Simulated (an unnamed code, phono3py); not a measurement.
```json
{"subject": "NaF (Villiaumite, Fm-3m): solver, mesh and scattering choices in phono3py", "lattice_ang": [[0.0, 2.3146, 2.3146], [2.3146, -0.0, 2.3146], [2.3146, 2.3146, -0.0]], "atoms": [["Na", 0.0, 1.0, 1.0], ["F", 0.5, 0.5, 0.5]], "method": "DFT PBEsol, scalar-relativistic, plane waves, PAW; phono3py on the unnamed code's force constants (and 1 further level or step)", "program": "phono3py 4.10.0 and the unnamed code", "settings_of_one_run": "third order supercell 3×3×3, 6×6×6 supercell, pair cutoff 3.423 Å, dipole term on, q-mesh of the transport sums 23×23×23, isotopes natural, solver RTA, delta function tetrahedron", "cost": "20 runs, 36 min in all on 16 threads of Arm Neoverse N1, shared host (the runs of this entry)", "notes": "The last step of the mesh series (27 to 35) moves κ at 300 K by -1.0 %, while the coarsest mesh gives 145 % of the densest value. A measured thermal conductivity near room temperature is 18.4 W/m/K (arXiv:1611.05714); the calculated 29.5 W/m/K differs by +60 %. Four-phonon, defect and boundary scattering, which are left out, would lower the calculated value; thermal expansion is left out too.", "results": {"kappa_at_300_k_rta_natural_isotopes_mesh_23x23x23": "23.1 W/m/K", "kappa_at_300_k_rta_pure_mesh_23x23x23": "23.1 W/m/K", "kappa_at_300_k_lbte_mesh_19x19x19": "29.5 W/m/K", "kappa_at_300_k_with_coherences_mesh_23x23x23": "23.3 W/m/K", "kappa_at_300_k_no_dipole_term_mesh_23x23x23": "23.4 W/m/K"}}
```

[Logs are printed without paths, hosts, clocks, repeated set-up lines and the standing remarks that a program may print on its own settings, such as how far it seeks lower states.]

[Hosts, paths, dates, database ids (printed as entryN), source tags and the programs' standing remarks are cut or masked in the printed files.]

[A step with changed settings may run another functional than the one named; its input shows which.]
